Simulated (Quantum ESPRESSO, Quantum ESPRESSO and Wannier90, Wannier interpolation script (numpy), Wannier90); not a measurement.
**Spin Hall response of SiOs**

Wanted: a Wannier model of SiOs with spin–orbit coupling and its spin Hall conductivity.

Program: Quantum ESPRESSO and Wannier90. Level of theory: PBE, plane waves, spinors with spin–orbit coupling; Wannier interpolation. Results are calculated unless marked as measured.

**1. Set-up**

Symmetry: Pm-3m, No. 221, cubic system. The conventional cell has a = 2.938 Å, b = 2.938 Å, c = 2.938 Å, α = 90.00°, β = 90.00°, γ = 90.00°. Nearest to Si lie 8 Os at 2.54 Å. Nearest to Os lie 8 Si at 2.54 Å. Farther neighbours are not listed.

The cell is taken from the Materials Project. The cell comes from a database of computed structures and need not be a phase that has been made.

**2. The state with spin–orbit coupling**

A spin Hall current needs spin–orbit coupling here, so the states are spinors from the start. The run fixes the density and the energy scale for the windows of the Wannier step.

The input, scf.in:

```
&control
  calculation = 'scf', prefix = 'w', outdir = './tmp', pseudo_dir = './pseudo'
/
&system
  ibrav = 0, nat = 2, ntyp = 2
  ecutwfc = 63
  occupations = 'smearing', smearing = 'fd', degauss = 0.003675
  nbnd = 37
  noncolin = .true., lspinorb = .true.
/
&electrons
  conv_thr = 1e-09, mixing_beta = 0.4, mixing_mode = 'plain', electron_maxstep = 100
/
CELL_PARAMETERS angstrom
 2.93778900 0.00000000 0.00000000
 0.00000000 2.93778900 0.00000000
 0.00000000 0.00000000 2.93778900
ATOMIC_SPECIES
 Si 1.0 Si.upf
 Os 1.0 Os.upf
ATOMIC_POSITIONS crystal
 Si 0.50000000 0.50000000 0.50000000
 Os 0.00000000 0.00000000 0.00000000
K_POINTS automatic
 7 7 7 0 0 0
```

Command:

```
$ OMP_NUM_THREADS=1 mpirun -n 4 pw.x -nk 4 -in scf.in > scf.out
```

What it wrote:

```text
[excerpt: banner, timings and solver notes left out]
Program PWSCF v.7.5 starts
     bravais-lattice index     =            0
     lattice parameter (alat)  =       5.5516  a.u.
     unit-cell volume          =     171.1033 (a.u.)^3
     number of atoms/cell      =            2
     number of atomic types    =            2
     number of electrons       =        20.00
     number of Kohn-Sham states=           37
     kinetic-energy cutoff     =      63.0000  Ry
     charge density cutoff     =     252.0000  Ry
     scf convergence threshold =      1.0E-09
     mixing beta               =       0.4000
     number of iterations used =            8  plain     mixing
     Exchange-correlation= PBE
                           (   1   4   3   4   0   0   0)
     Non magnetic calculation with spin-orbit
     celldm(1)=   5.551617  celldm(2)=   0.000000  celldm(3)=   0.000000
     celldm(4)=   0.000000  celldm(5)=   0.000000  celldm(6)=   0.000000
     crystal axes: (cart. coord. in units of alat)
               a(1) = (   1.000000   0.000000   0.000000 )
               a(2) = (   0.000000   1.000000   0.000000 )
               a(3) = (   0.000000   0.000000   1.000000 )
     reciprocal axes: (cart. coord. in units 2 pi/alat)
               b(1) = (  1.000000  0.000000  0.000000 )
               b(2) = (  0.000000  1.000000  0.000000 )
               b(3) = (  0.000000  0.000000  1.000000 )
     PseudoPot. # 1 for Si read from file:
     ./pseudo/Si.upf
     Pseudo is Norm-conserving + core correction, Zval =  4.0
     Generated using ONCVPSP code by D. R. Hamann
     PseudoPot. # 2 for Os read from file:
     ./pseudo/Os.upf
     Pseudo is Norm-conserving + core correction, Zval = 16.0
     Generated using ONCVPSP code by D. R. Hamann
     atomic species   valence    mass     pseudopotential
     Si                4.00     1.00000     Si( 1.00)
     Os               16.00     1.00000     Os( 1.00)
     48 Sym. Ops., with inversion, found
   Cartesian axes
     site n.     atom                  positions (alat units)
         1        Si     tau(   1) = (   0.5000000   0.5000000   0.5000000  )
         2        Os     tau(   2) = (   0.0000000   0.0000000   0.0000000  )
     number of k points=    20  Fermi-Dirac smearing, width (Ry)=  0.0037
                       cart. coord. in units 2pi/alat
        k(    1) = (   0.0000000   0.0000000   0.0000000), wk =   0.0029155
        k(    2) = (   0.0000000   0.0000000   0.1428571), wk =   0.0174927
[... cut ...]
    10.7495  10.7495  14.9438  14.9438  15.1184  15.1184  17.1444  17.1444
    18.3478  18.3478  18.7677  18.7677  23.1467  23.1467  24.9608  24.9608
    25.2296  25.2296  28.1930  28.1930  31.1337  31.1337  31.7226  31.7226
    36.0299  36.0299  36.1543  36.1543  39.6884
          k = 0.2857 0.2857 0.4286 (  1451 PWs)   bands (ev):
   -65.1225 -65.1225 -33.5992 -33.5992 -21.5638 -21.5638 -21.4781 -21.4781
    11.5603  11.5603  14.2013  14.2013  14.5793  14.5793  17.8091  17.8091
    18.6625  18.6625  19.9969  19.9969  21.9334  21.9334  23.4018  23.4018
    27.0202  27.0202  28.1816  28.1816  29.1106  29.1106  31.6702  31.6702
    36.2667  36.2667  37.5955  37.5956  38.9986
          k = 0.2857 0.4286 0.4286 (  1457 PWs)   bands (ev):
   -65.1187 -65.1187 -33.6114 -33.6114 -21.5912 -21.5912 -21.5070 -21.5070
    11.9876  11.9876  14.0051  14.0051  14.2695  14.2695  18.1191  18.1191
    20.1517  20.1517  20.3512  20.3512  20.9502  20.9502  23.3147  23.3147
    25.4473  25.4473  28.3544  28.3544  29.7952  29.7952  30.7520  30.7520
    34.8798  34.8798  38.1411  38.1411  40.9508
          k = 0.4286 0.4286 0.4286 (  1430 PWs)   bands (ev):
   -65.1147 -65.1147 -33.6230 -33.6230 -21.5768 -21.5768 -21.5755 -21.5755
    12.8025  12.8025  13.4668  13.4668  13.6332  13.6332  18.3507  18.3507
    20.3672  20.3672  21.3583  21.3583  21.7107  21.7107  24.1660  24.1660
    24.6314  24.6314  28.5933  28.5933  28.8698  28.8698  29.1238  29.1238
    31.5418  31.5418  41.8116  41.8153  41.8177
     the Fermi energy is    20.9263 ev
!    total energy              =    -211.25420342 Ry
     estimated scf accuracy    <          8.1E-10 Ry
     smearing contrib. (-TS)   =      -0.00041607 Ry
     internal energy E=F+TS    =    -211.25378735 Ry
     The total energy is F=E-TS. E is the sum of the following terms:
     one-electron contribution =     -43.18986920 Ry
     hartree contribution      =      34.25675801 Ry
     xc contribution           =     -44.81831636 Ry
     ewald contribution        =    -157.50235980 Ry
     convergence has been achieved in   8 iterations
     XML data file, charge density, pseudopotentials, collected wavefunctions
     Called by init_run:
     Called by electrons:
     Called by c_bands:
     Called by *egterg:
     Called by h_psi:
                                        0.00s GPU  (     180 calls)
     General routines
     Parallel routines
=------------------------------------------------------------------------------=
   JOB DONE.
=------------------------------------------------------------------------------=
=------------------------------------------------------------------------------=
   JOB DONE.
=------------------------------------------------------------------------------=
```

Elapsed: 7.6 s, on 4 MPI ranks of Arm Neoverse V2, shared host.

Numbers from this step:

* Fermi energy: 20.93 eV

The run, held to time reversal, converged; its Fermi energy lies at 20.93 eV on this program's zero.

**3. Reference path**

A path that lies mostly off the mesh serves as the test of the interpolation.

The input, bands.in:

```
&control
  calculation = 'bands', prefix = 'w', outdir = './tmp', pseudo_dir = './pseudo', verbosity = 'low'
/
&system
  ibrav = 0, nat = 2, ntyp = 2
  ecutwfc = 63
  occupations = 'smearing', smearing = 'fd', degauss = 0.003675
  nbnd = 37
  noncolin = .true., lspinorb = .true.
/
&electrons
  conv_thr = 1e-09, mixing_beta = 0.4, mixing_mode = 'plain', electron_maxstep = 100, diago_full_acc = .true.
/
CELL_PARAMETERS angstrom
 2.93778900 0.00000000 0.00000000
 0.00000000 2.93778900 0.00000000
 0.00000000 0.00000000 2.93778900
ATOMIC_SPECIES
 Si 1.0 Si.upf
 Os 1.0 Os.upf
ATOMIC_POSITIONS crystal
 Si 0.50000000 0.50000000 0.50000000
 Os 0.00000000 0.00000000 0.00000000
K_POINTS crystal_b
6
 0.00000000 0.00000000 0.00000000 10
 0.00000000 0.50000000 0.00000000 10
 0.50000000 0.50000000 0.00000000 10
 0.00000000 0.00000000 0.00000000 10
 0.50000000 0.50000000 0.50000000 10
 0.00000000 0.50000000 0.00000000 10
```

Command:

```
$ OMP_NUM_THREADS=1 mpirun -n 4 pw.x -nk 4 -in bands.in > bands.out
```

What it wrote:

```text
[excerpt: banner, timings and solver notes left out]
[banner, memory and clock lines left out]
     bravais-lattice index     =            0
     lattice parameter (alat)  =       5.5516  a.u.
     unit-cell volume          =     171.1033 (a.u.)^3
     number of atoms/cell      =            2
     number of atomic types    =            2
     number of electrons       =        20.00
     number of Kohn-Sham states=           37
     kinetic-energy cutoff     =      63.0000  Ry
     charge density cutoff     =     252.0000  Ry
     Exchange-correlation= PBE
[...]
31.5572  31.5572  34.7687  34.7687  36.8450
          k = 0.0000 0.5000 0.0000 (  1422 PWs)   bands (ev):
   -65.1360 -65.1360 -33.5572 -33.5572 -21.5504 -21.5504 -21.2877 -21.2877
    11.1988  11.1988  11.4405  11.4405  16.3081  16.3081  17.2047  17.2047
    17.5742  17.5742  20.8681  20.8681  22.6358  22.6358  25.9320  25.9320
    29.1912  29.1912  30.1027  30.1027  30.2356  30.2356  30.4969  30.4969
    30.8819  30.8819  33.9238  33.9238  36.6821
     XML data file, pseudopotentials, collected wavefunctions
                                        0.00s GPU  (     494 calls)
                                        0.00s GPU  (     494 calls)
```

Wall time 15 s (4 MPI ranks); 59 s of CPU time.

**4. States on the Wannier mesh**

This interface needs every point of a uniform mesh, without symmetry, and many empty states for the outer window.

The input, nscf.in:

```
&control
  calculation = 'nscf', prefix = 'w', outdir = './tmp', pseudo_dir = './pseudo', verbosity = 'low'
/
&system
  ibrav = 0, nat = 2, ntyp = 2
  ecutwfc = 63
  occupations = 'smearing', smearing = 'fd', degauss = 0.003675
  nbnd = 62
  noncolin = .true., lspinorb = .true.
  nosym = .true., noinv = .true.
/
&electrons
  conv_thr = 1e-09, mixing_beta = 0.4, mixing_mode = 'plain', electron_maxstep = 100, diago_full_acc = .true.
/
CELL_PARAMETERS angstrom
 2.93778900 0.00000000 0.00000000
 0.00000000 2.93778900 0.00000000
 0.00000000 0.00000000 2.93778900
ATOMIC_SPECIES
 Si 1.0 Si.upf
 Os 1.0 Os.upf
ATOMIC_POSITIONS crystal
 Si 0.50000000 0.50000000 0.50000000
 Os 0.00000000 0.00000000 0.00000000
K_POINTS crystal
125
 0.0000000000 0.0000000000 0.0000000000 0.00800000
 0.0000000000 0.0000000000 0.2000000000 0.00800000
 0.0000000000 0.0000000000 0.4000000000 0.00800000
 ... (the rest of the uniform mesh)
```

Command:

```
$ OMP_NUM_THREADS=1 mpirun -n 4 pw.x -nk 4 -in nscf.in > nscf.out
```

What it wrote:

```text
[excerpt: banner, timings and solver notes left out]
[banner, memory and clock lines left out]
     bravais-lattice index     =            0
     lattice parameter (alat)  =       5.5516  a.u.
     unit-cell volume          =     171.1033 (a.u.)^3
     number of atoms/cell      =            2
     number of atomic types    =            2
     number of electrons       =        20.00
     number of Kohn-Sham states=           62
     kinetic-energy cutoff     =      63.0000  Ry
     charge density cutoff     =     252.0000  Ry
[...]
Dense  grid:    11513 G-vectors     FFT dimensions: (  30,  30,  30)
     The potential is recalculated from file :
     ./tmp/w.save/charge-density
     Starting wfcs are   28 randomized atomic wfcs +   34 random wfcs
     Band Structure Calculation
     End of band structure calculation
     Number of k-points >= 100: set verbosity='high' to print the bands.
     the Fermi energy is    20.8370 ev
     (compare with:    20.9263 eV, computed in scf)
     XML data file, pseudopotentials, collected wavefunctions
                                        0.00s GPU  (    1101 calls)
                                        0.00s GPU  (    1101 calls)
```

The job ended after 62 s (4 MPI ranks; 4.2 min of CPU time).

**5. Overlaps, projections and spin matrices**

Overlaps between neighbouring points give spreads and the position operator; the spin matrices serve the spin current.

The input, pw2wan.in:

```
&inputpp
  outdir = './tmp', prefix = 'w', seedname = 'w'
  write_mmn = .true., write_amn = .true., write_spn = .true., spn_formatted = .true.
/
```

Command:

```
$ OMP_NUM_THREADS=1 mpirun -n 4 pw2wannier90.x -in pw2wan.in > pw2wannier90.out
```

What it wrote:

```text
[excerpt: banner, timings and solver notes left out]
[banner, memory and clock lines left out]
     Reading nscf_save data
     ./tmp/w.save/
     IMPORTANT: XC functional enforced from input :
     Exchange-correlation= PBE
                           (   1   4   3   4   0   0   0)
     Any further DFT definition will be discarded
     Please, verify this is what you really want
     Reading collected, re-writing distributed wavefunctions
      Spin CASE ( non-collinear )
  Wannier mode is: standalone
  -----------------
  *** Reading nnkp
  -----------------
[...]
0.500000    0.500000    0.500000  1  1  1    1.000000
[... cut ...]
  *** Compute  A projections
  Number of local k points =      125
  AMN calculated
  ---------------
  *** Compute  M
  ---------------
  Number of local k points =      125
  MMN calculated
  ------------------
  *** Compute  Spin
  ------------------
  Number of local k points =      125
  SPIN calculated
  *** Orbital terms are not computed
  *** SHC terms are not computed
  ----------------
  *** Write bands
  ----------------
  *** Plot info is not printed
  *** Parity info is not printed
  ------------
  *** Stop pp
  ------------
     Internal routines:
     Internal routines:
```

It took 17 s on 4 MPI ranks.

**6. Wannier90**

The subspace is chosen for smoothness across the zone with the frozen states kept; with no localisation steps the functions are the projections of the trial orbitals on that subspace.

The input, w.win:

```
num_wann = 26
num_bands = 54
exclude_bands = 1-8
dis_win_max = 57.35
dis_froz_max = 23.93
dis_num_iter = 100
dis_conv_tol = 1e-7
dis_mix_ratio = 0.8
num_iter = 0
conv_tol = 1e-6
conv_window = 4
num_print_cycles = 50
guiding_centres = true
spinors = true
spn_formatted = true
write_u_matrices = true
begin projections
f=0.500000,0.500000,0.500000:s;p
f=0.000000,0.000000,0.000000:s;p;d
end projections
begin unit_cell_cart
ang
 2.93778900 0.00000000 0.00000000
 0.00000000 2.93778900 0.00000000
 0.00000000 0.00000000 2.93778900
end unit_cell_cart
begin atoms_frac
Si 0.50000000 0.50000000 0.50000000
Os 0.00000000 0.00000000 0.00000000
end atoms_frac
mp_grid = 5 5 5
begin kpoints
 0.0000000000 0.0000000000 0.0000000000
 0.0000000000 0.0000000000 0.2000000000
 0.0000000000 0.0000000000 0.4000000000
 ... (the rest of the uniform mesh)
end kpoints
```

Command:

```
$ OMP_NUM_THREADS=1 mpirun -n 4 wannier90.x w > wannier90.out
```

What it wrote:

```text
[excerpt: banners, tables of k-points and intermediate centres left out]
                                    SYSTEM
                                    ------
                              Lattice Vectors (Ang)
                    a_1     2.937789   0.000000   0.000000
                    a_2     0.000000   2.937789   0.000000
                    a_3     0.000000   0.000000   2.937789
                   Unit Cell Volume:      25.35489  (Ang^3)
                        Reciprocal-Space Vectors (Ang^-1)
                    b_1     2.138746   0.000000   0.000000
                    b_2     0.000000   2.138746   0.000000
                    b_3     0.000000   0.000000   2.138746
 *----------------------------------------------------------------------------*
 |   Site       Fractional Coordinate          Cartesian Coordinate (Ang)     |
 +----------------------------------------------------------------------------+
 | si   1   0.50000   0.50000   0.50000   |    1.46889   1.46889   1.46889    |
 | os   1   0.00000   0.00000   0.00000   |    0.00000   0.00000   0.00000    |
 *----------------------------------------------------------------------------*
                                ------------
                                K-POINT GRID
                                ------------
             Grid size =  5 x  5 x  5      Total points =  125
 *---------------------------------- MAIN ------------------------------------*
 |  Number of Wannier Functions               :                26             |
 |  Number of Objective Wannier Functions     :                26             |
 |  Number of input Bloch states              :                54             |
[... cut ...]
 *------------------------------- WANNIERISE ---------------------------------*
[... further iterations ...]
 | Iter  Delta Spread     RMS Gradient      Spread (Ang^2)            |<-- CONV
 +--------------------------------------------------------------------+<-- CONV
 Initial State
      0     0.387E+02     0.0000000000       38.7063107358             <-- CONV
 Final State
  WF centre and spread    1  (  1.468895,  1.468894,  1.468894 )     1.22602809
  WF centre and spread    2  (  1.468895,  1.468894,  1.468895 )     1.22602809
  WF centre and spread    3  (  1.468895,  1.468895,  1.468895 )     1.27922849
  WF centre and spread    4  (  1.468895,  1.468894,  1.468894 )     1.27922849
  WF centre and spread    5  (  1.468894,  1.468894,  1.468894 )     1.27922830
  WF centre and spread    6  (  1.468895,  1.468894,  1.468894 )     1.27922830
  WF centre and spread    7  (  1.468895,  1.468895,  1.468894 )     1.27922830
  WF centre and spread    8  (  1.468894,  1.468895,  1.468894 )     1.27922830
  WF centre and spread    9  ( -0.000000, -0.000000,  0.000000 )     2.10460556
  WF centre and spread   10  ( -0.000000,  0.000000, -0.000000 )     2.10460557
  WF centre and spread   11  (  0.000000, -0.000000, -0.000000 )     2.28177971
  WF centre and spread   12  ( -0.000000,  0.000000,  0.000000 )     2.28177971
  WF centre and spread   13  (  0.000000,  0.000000, -0.000000 )     2.28182640
  WF centre and spread   14  (  0.000000, -0.000000, -0.000000 )     2.28182640
  WF centre and spread   15  (  0.000000,  0.000000, -0.000000 )     2.28182640
  WF centre and spread   16  ( -0.000000, -0.000000, -0.000000 )     2.28182640
  WF centre and spread   17  ( -0.000000,  0.000000, -0.000000 )     1.01648739
  WF centre and spread   18  (  0.000000,  0.000000, -0.000000 )     1.01648739
  WF centre and spread   19  ( -0.000000,  0.000000, -0.000000 )     1.10214259
  WF centre and spread   20  ( -0.000000, -0.000000, -0.000000 )     1.10214259
  WF centre and spread   21  (  0.000000,  0.000000, -0.000000 )     1.10214259
  WF centre and spread   22  ( -0.000000, -0.000000,  0.000000 )     1.10214259
  WF centre and spread   23  ( -0.000000,  0.000000,  0.000000 )     1.01648809
  WF centre and spread   24  ( -0.000000, -0.000000, -0.000000 )     1.01648809
  WF centre and spread   25  ( -0.000000, -0.000000, -0.000000 )     1.10214346
  WF centre and spread   26  (  0.000000,  0.000000, -0.000000 )     1.10214346
  Sum of centres and spreads ( 11.751156, 11.751156, 11.751156 )    38.70631074
         Spreads (Ang^2)       Omega I      =    22.675226085
        ================       Omega D      =     0.000874495
                               Omega OD     =    16.030210155
    Final Spread (Ang^2)       Omega Total  =    38.706310736
 Writing checkpoint file w.chk... done
 *---------------------------------------------------------------------------*
 |                               PLOTTING                                    |
 *---------------------------------------------------------------------------*
 All done: wannier90 exiting
```

Numbers from this step:

```
gauge-invariant spread : 22.68 Å²
diagonal spread        : 8.74e-4 Å²
off-diagonal spread    : 16.03 Å²
total spread           : 38.71 Å²
```

[end of part 1 of 2]

[Logs and program files are shortened in this print: banners, set-up blocks, solver, clock and traceback lines can be left out without a mark of their own.]

[Logs are printed without paths, hosts, clocks, repeated set-up lines and the standing remarks that a program may print on its own settings, such as how far it seeks lower states.]

[Hosts, paths, dates, database ids (printed as entryN), source tags and the programs' standing remarks are cut or masked in the printed files.]

[Where a cell is said to come from a database of computed structures, the database is the Materials Project.]

[Lattice constants of own cells that a recipe calls measured were typed without a cited source.]
